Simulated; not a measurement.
# Ga_Mg (−1) in a 72-atom cell of MgF2 (P4_2/mnm), part 2 of 2

How does the lattice of MgF2 (P4_2/mnm) respond to Ga_Mg at charge −1, and which states lie at the filling edge? The model is a cell of 72 host atoms with 1 Mg taken out and 1 Ga put in.

Plane-wave PAW DFT, PBEsol; relaxation and single points of a defect supercell at fixed charge in a uniform background.

So far: Set-up; Geometry, PBEsol.

## Step 3: Levels and charges at this geometry

Level of this step: plane-wave PAW DFT, PBEsol; single point of a charged defect supercell on the structure relaxed with PBEsol; PAW set soft_1.

Defect states can disperse in a cell of this size, so the energy is taken again at a 2×2×2 shifted mesh, on the relaxed structure. This run also reports how far each state near the gap is spread.

The sampling is now a 2×2×2 shifted mesh.

Contents of qm1.point/input.yaml:

```yaml
crystal:
  checkpoint: "../qm1.relax.run"
  host: checkpoint
total_charge: -1
basis:
  ecutwfc: 420
  xc_grid: 2
hamiltonian:
  xc: pbesol
  pseudopotentials: { kind: paw, paw: { folder: soft_1 }, xc_functional: pbe }
kpoints:
  mp_grid: { grid: [2, 2, 2], shift: [0.5, 0.5, 0.5] }
scf:
  occupations: { method: fermi_dirac, width: 0.01 }
  max_iter: 100
output:
  forces: true
  eigenvalues: true
  charged_corrections:
    epsilon: [2.03, 2.03, 2.06]
    static_epsilon: [5.73, 5.73, 4.84]
    defect_position: [0.5, 0.5, 0.666667]
  eigenstates: { localisation: true }
  populations: true
  band_densities: [{ bands: [v1, v1] }, { bands: [c1, c1] }]
  write_density: true
  write_potential: true
  volumetric_format: npy
checkpoint:
  read: "../qm1.relax.run"
  write: "../qm1.point.run"
  compress: false
  write_wavefunctions: false
  write_every: 100000
```

Command:

```sh
> dft run input.yaml --threads 4 --pin off --max-ram 7536MiB --backend cpu --events-out ev --progress --plain --runs-dir out
```

Numbers of over 12 decimals in the logs are rounded to 6 here.

The log of the run:

```text
[...]
crystal.checkpoint: the structure is that of <dir>, a `relax` run, at its step 6: its result, under pbesol at a charge of -1 e; 72 atoms read, 0 with a starting moment; crystal.structure_sha256 for this input is
[...]
Crystal: 72 atoms, lattice volume = 791.292 Å³
Basis set: ecut = 420 eV, 15483 PW (Γ), exchange–correlation on 128×128×128 points (8 copies of the dense FFT grid, shifted against one another)
Bands: 362, of which v1, the nominal top of the filled ones, is band 290 counted from 1 (289 counted from 0)
Symmetry: 1 space group operations
[...]
k-points: 4 of 8 (time reversal used)
[...]
Stability of the state it starts from, as read at its close in the unpolarized treatment: not read negative (Ritz values of 1 − χ₀K, real part plus size of imaginary part, from 1.1 to 1.2, by its mixing steps under no symmetry)
[...]
iter 1 solved again at ethr=3.56e-8 eV; its pass at ethr=3.10e-3 eV (dr2=2.06e-4 eV) is discarded
[...]
SCF iter   4: F=-86249.587133 eV  HF=-86249.587133 eV  |F-HF|=2.33e-10  |Δ(HF+E_count)|=   8.03e-8  Δρ=8.39e-7  dr2=5.70e-9  ethr=1.72e-11  ⟨swp⟩=7.5  Hψ=8204  notcnv=0
SCF 1 converged in 4 iterations: F = -86249.587133 eV  dr2 = 5.70e-9
[...]
SCF converged after 4 iterations
Free energy (F): -86249.587133 eV
[...]
Internal energy: -86249.587133 eV  (E = F + TS)
E sigma→0 (E₀):  -86249.587133 eV
Fermi energy:    8.218679 eV
[...]
--- Forces (eV/Å), atoms counted from 1 ---
  atom   1  Mg    -0.00518473    -0.00749284     0.00134201
  atom   2  Mg    -0.00196049     0.00170074     0.00455349
  [... 12 atoms left out ...]
  atom  15  F     -0.00008123    -0.00394338     0.00124767
  [... 12 atoms left out ...]
  atom  28  F     -0.00610336     0.00260988     0.00178239
  [... 5 atoms left out ...]
  atom  34  F     -0.00514308     0.00483113    -0.00333118
  [... 13 atoms left out ...]
  atom  48  F      0.00260285    -0.00730073    -0.00012942
  [... 4 atoms left out ...]
  atom  53  F      0.00084744     0.00030940    -0.00046588
  atom  54  F      0.00322152    -0.00650319    -0.00173638
  [... 1 atom left out ...]
  atom  56  Mg    -0.00005732     0.00158838     0.00746477
  [... 5 atoms left out ...]
  atom  62  Mg     0.00289811     0.00247966    -0.00328903
  [... 5 atoms left out ...]
  atom  68  Ga     0.00172969     0.00274038    -0.00433187
  [... 2 atoms left out ...]
  atom  71  F      0.00274778     0.00334760     0.00111410
  [... 1 atom left out ...]
  max |Σ_I F_I| component: 5.54e-6 eV/Å
[...]
F Makov-Payne    = n/a  (the rows are of the electrons' constant alone; dft place-levels tells what screens the charge)
[...]
--- Band table (eV) ---
[...]
[... further k-points left out ...]
--- Löwdin populations: 72 sites ---
  site symbol       q [e]
     0     Mg      8.3465
     1     Mg      8.3461
  [... 12 atoms left out ...]
    14      F      7.6924
  [... 12 atoms left out ...]
    27      F      7.7105
  [... 5 atoms left out ...]
    33      F      7.7106
  [... 13 atoms left out ...]
    47      F      7.7105
  [... 4 atoms left out ...]
    52      F      7.7724
    53      F      7.7105
  [... 1 atom left out ...]
    55     Mg      8.3493
  [... 5 atoms left out ...]
    61     Mg      8.3493
  [... 5 atoms left out ...]
    67     Ga     12.7037
  [... 2 atoms left out ...]
    70      F      7.6923
  [... 1 atom left out ...]
  spilling = 0.004221 (of n_electrons = 580.000000)
--- Band densities, each state counted as filled ---
  window                                       electrons  max residual (eV)  cut levels
  bands: [v1, v1]                               2.000000             3.0e-9           0
  bands: [c1, c1]                               2.000000             3.1e-4           0
```

Wall time 95 s (4 threads of Arm Neoverse V1, shared host); peak memory 4.7 GiB.

The column dr2 measures how far the density is from self-consistency, as an energy; F and HF (Harris–Foulkes) agree once it is small.

Under PBEsol at a 2×2×2 shifted mesh the largest force component on this structure is 0.01 eV/Å.

States next to the filling edge at the first k-point, on the run's own zero (eigenstates.tsv). The participation number counts the atoms that a state is spread over, of 72; bands count from 0.

| spin | band | energy (eV) | occupation | participation | largest share on | share |
| --- | --- | --- | --- | --- | --- | --- |
| both | 284 | 2.131 | 2.00 | 10.0 | F34 | 0.15 |
| both | 285 | 2.162 | 2.00 | 9.2 | F54 | 0.16 |
| both | 286 | 2.204 | 2.00 | 10.8 | F48 | 0.15 |
| both | 287 | 2.243 | 2.00 | 9.4 | F28 | 0.16 |
| both | 288 | 2.315 | 2.00 | 15.3 | F28 | 0.12 |
| both | 289 | 6.536 | 2.00 | 3.8 | Ga68 | 0.48 |
| both | 290 | 9.917 | 0.00 | 68.1 | F11 | 0.02 |
| both | 291 | 10.675 | 0.00 | 24.3 | Ga68 | 0.15 |
| both | 292 | 10.913 | 0.00 | 50.1 | Ga68 | 0.06 |
| both | 293 | 11.355 | 0.00 | 47.9 | F11 | 0.05 |
| both | 294 | 11.630 | 0.00 | 21.6 | Ga68 | 0.18 |

Under PBEsol at the first k-point of a 2×2×2 shifted mesh, the highest filled state is spread over 4 of 72 atoms, and the lowest empty one, 3.38 eV above it, is spread over 68 of 72 atoms.

Valence electrons by atom (Löwdin), nearest atoms first, with the excess over far atoms of the same element, which can also hold differences between inequivalent host sites (the log counts sites from 0):

| atom | distance from the centre (Å) | electrons | excess |
| --- | --- | --- | --- |
| Ga68 | 0.00 | 12.704 | - |
| F15 | 2.22 | 7.692 | -0.086 |
| F71 | 2.23 | 7.692 | -0.086 |
| F48 | 2.35 | 7.710 | -0.067 |
| F54 | 2.35 | 7.711 | -0.067 |
| F28 | 2.36 | 7.711 | -0.067 |
| F34 | 2.36 | 7.711 | -0.067 |
| Mg56 | 3.09 | 8.349 | 0.002 |

Smooth density of the highest filled band in the ab plane at fractional z = 0.667, through the centre, with atoms of Mg and F and Ga within 0.45 Å of it.

Ten even steps from '0' (-7.56 × 1e-1 Å⁻³) to '9' (4.61 × 1e-1 Å⁻³), each cell a mean:
```
66666666666666666666666666
66666666666666666666666666
66666666666666666666666666
66666666666666666666666666
66666666666666666666666666
66666666666666666666666666
66666666666666666676666666
66666666666666667876666666
66666666666666667866666666
66666666666777766666666666
66666666667776776666666666
66666666667730676666666666
66666666666753776666666666
66666666666777776666666666
66666666676667666666666666
66666666796666666666666666
66666666766666666666666666
66666666666666666666666666
66666666666666666666666666
66666666666666666666666666
66666666666666666666666666
66666666666666666666666666
66666666666666666666666666
66666666666666666666666666
```
Columns run along a (9.3 Å), rows up along b (9.3 Å). Atoms in or near the plane, at fractional coordinates: Mg at (0.00, 0.00), F at (0.33, 0.33), F at (0.15, 0.15), Mg at (0.00, 0.50), F at (0.35, 0.85), F at (0.15, 0.65), Mg at (0.50, 0.00), F at (0.85, 0.35), F at (0.65, 0.15), Ga at (0.50, 0.50), F at (0.85, 0.85), F at (0.67, 0.67).

Smooth density of the lowest empty band in the ab plane at fractional z = 0.667, through the centre, with atoms of Mg and F and Ga within 0.45 Å of it.

Values in units of 1e-2 Å⁻³, 13 rows by 16 columns, each cell a mean:
```
 0.3  0.5  0.5  0.4  0.2  0.1  0.2  0.2  0.3  0.4  0.4  0.4  0.2  0.1  0.1  0.2
 0.5  0.5  0.5  0.3  0.2  1.9  0.5  0.2  0.4  0.4  0.3  0.3  0.1  1.4  1.1  0.1
 0.4  0.4  0.3  0.3  0.1  0.4  0.1  0.2  0.2  0.2  0.1  0.1  0.1  0.3  0.3  0.2
 0.3  0.1  0.6  0.1  0.2  0.2  0.2  0.2  0.1  0.1  0.7  0.8  0.1  0.2  0.3  0.3
 0.3  0.3  1.9  0.2  0.2  0.3  0.3  0.4  0.3  0.1  0.8  0.9  0.1  0.2  0.4  0.4
 0.2  0.2  0.1  0.1  0.2  0.3  0.6  0.7  0.5  0.4  0.1  0.1  0.2  0.3  0.4  0.3
 0.3  0.3  0.3  0.2  0.2  0.2  0.5  0.1 -0.5  0.7  0.3  0.2  0.2  0.3  0.3  0.3
 0.4  0.4  0.3  0.2  0.1  0.1  0.2  0.5  0.7  0.6  0.3  0.2  0.1  0.2  0.2  0.2
 0.4  0.4  0.3  0.1  0.6  1.7  0.2  0.1  0.3  0.3  0.3  0.2  0.1  1.6  1.0  0.1
 0.3  0.2  0.1  0.1  0.2  0.4  0.1  0.1  0.2  0.1  0.1  0.2  0.2  0.2  0.1  0.3
 0.3  0.3  1.1  0.1  0.1  0.2  0.2  0.3  0.2  0.1  1.0  0.5  0.2  0.4  0.4  0.4
 0.3  0.3  1.4  0.2  0.2  0.3  0.4  0.4  0.3  0.2  1.1  0.4  0.2  0.5  0.5  0.5
 0.3  0.2  0.2  0.3  0.3  0.4  0.4  0.3  0.3  0.2  0.2  0.2  0.4  0.4  0.5  0.3
```
Columns run along a (9.3 Å), rows up along b (9.3 Å). Atoms in or near the plane, at fractional coordinates: Mg at (0.00, 0.00), F at (0.33, 0.33), F at (0.15, 0.15), Mg at (0.00, 0.50), F at (0.35, 0.85), F at (0.15, 0.65), Mg at (0.50, 0.00), F at (0.85, 0.35), F at (0.65, 0.15), Ga at (0.50, 0.50), F at (0.85, 0.85), F at (0.67, 0.67).

Electrostatic potential energy in the ab plane at fractional z = 0.667, through the centre, with atoms of Mg and F and Ga within 0.45 Å of it. With pseudopotentials it is smooth inside the atoms' cores, unlike the true potential.

Values in eV, 13 rows by 16 columns, each cell a mean:
```
-33  -5   8  10  10   5   1 -25 -32  -5   8  10  10   4   0 -25
  4   7   9   9  -2 -33 -19   5   4   7   9  10   2 -33 -25   4
 10  10   9   8   2 -19  -6  10  10  10  10   8   5 -15  -7  10
 10   5 -12   0   8   9  10  11  11   7 -17 -13   7   9  10  10
  7 -10 -38 -15   9  10   9   8   7   3 -29 -23   8  10   9   7
-24  -2  -1   8  11  10   4   3   4   2   7   9  11   9   4 -17
-44 -12   7  10  11  10   1   9  11   2   8  11  11   9   0 -39
-11   3   9  10   7  -2   3   2   2   4   9  10   8 -10  -6  -6
  8   9   9   9 -15 -38 -10   9   9  10  10   9  -2 -36 -24   8
 11  10   8   8   2  -8   6  11  11  10   7   7   7   0   5  11
  9  -6 -30  -7   8   9  10  10  10  -3 -32 -14   8   9   9   9
 -2  -8 -27  -4  10   9   7   0  -2  -4 -24  -7  10   9   7   0
-41  -9   7  10  11   9   0 -35 -41 -10   7  10  11   9   0 -35
```
Columns run along a (9.3 Å; values clipped at the 3rd and 97th percentile), rows up along b (9.3 Å). Atoms in or near the plane, at fractional coordinates: Mg at (0.00, 0.00), F at (0.33, 0.33), F at (0.15, 0.15), Mg at (0.00, 0.50), F at (0.35, 0.85), F at (0.15, 0.65), Mg at (0.50, 0.00), F at (0.85, 0.35), F at (0.65, 0.15), Ga at (0.50, 0.50), F at (0.85, 0.85), F at (0.67, 0.67).

From the caveats of place-levels on the PBEsol run of this state at a 2×2×2 shifted mesh, each cut to its opening words:

- charge −1: its alignment with the host at atomic sites is doubtful: the mean over the far sites moves by +0.0592 eV from their farther parts to their nearer, more than [...]

## Step 4: What came out

| Item | Value |
| --- | --- |
| charge | −1 |
| total moment | none, the run has no spin polarisation |
| energy gained in the first finished relaxation of this state as set up | 3.26 eV, from the randomly displaced start |
| largest displacement from the ideal sites | 0.36 Å |
| neighbours of Ga68 | F 2.22, F 2.23, F 2.36, F 2.36, F 2.36, F 2.36 Å |
| correction by place-levels, image charge and alignment (PBEsol) | 0.34 eV |
| move of Ga68 off its site | 0.00 Å |
| highest filled state at the first k-point | spread over 4 of 72 atoms |
| lowest empty state at the first k-point | 3.38 eV above it, spread over 68 of 72 atoms |

**Reading.** At charge −1 the cell relaxes by 3.26 eV from its start (a figure that depends in part on that start) in its first finished relaxation; after the last one (PBEsol) atoms stand up to 0.36 Å from the ideal sites; at the first k-point the highest filled state is spread over 4 of 72 atoms and the lowest empty one lies 3.38 eV above it. place-levels (PBEsol) holds charge −1 at 0 μB, and puts (0/−1) at 5.14 eV (no change of the lowest state) above the valence top, with a gap of 6.89 eV. The energy fell by 3.263 eV from the randomly displaced start; against the sites as typed, F34 ends farthest off, by 0.36 Å, once the mean shift is taken out. Against a neutral run at the same places, place-levels reads the difference in charge as narrow (1.19 Å where it is widest against the cell, wide from 1.59 Å); the carrier so read can be that of either run. Limits: PBEsol makes the gap too small and tends to spread out bound carriers.

[Logs are printed without paths, hosts, clocks, repeated set-up lines and the standing remarks that a program may print on its own settings, such as how far it seeks lower states.]

[Hosts, paths, dates, database ids (printed as entryN), source tags and the programs' standing remarks are cut or masked in the printed files.]

[A defect's name tells the site on which it was built; relaxed atoms can leave that site.]

[For some hosts the program warned that the k-mesh of the response run may be too coarse for force constants and the static dielectric constant; such warnings are not shown here.]
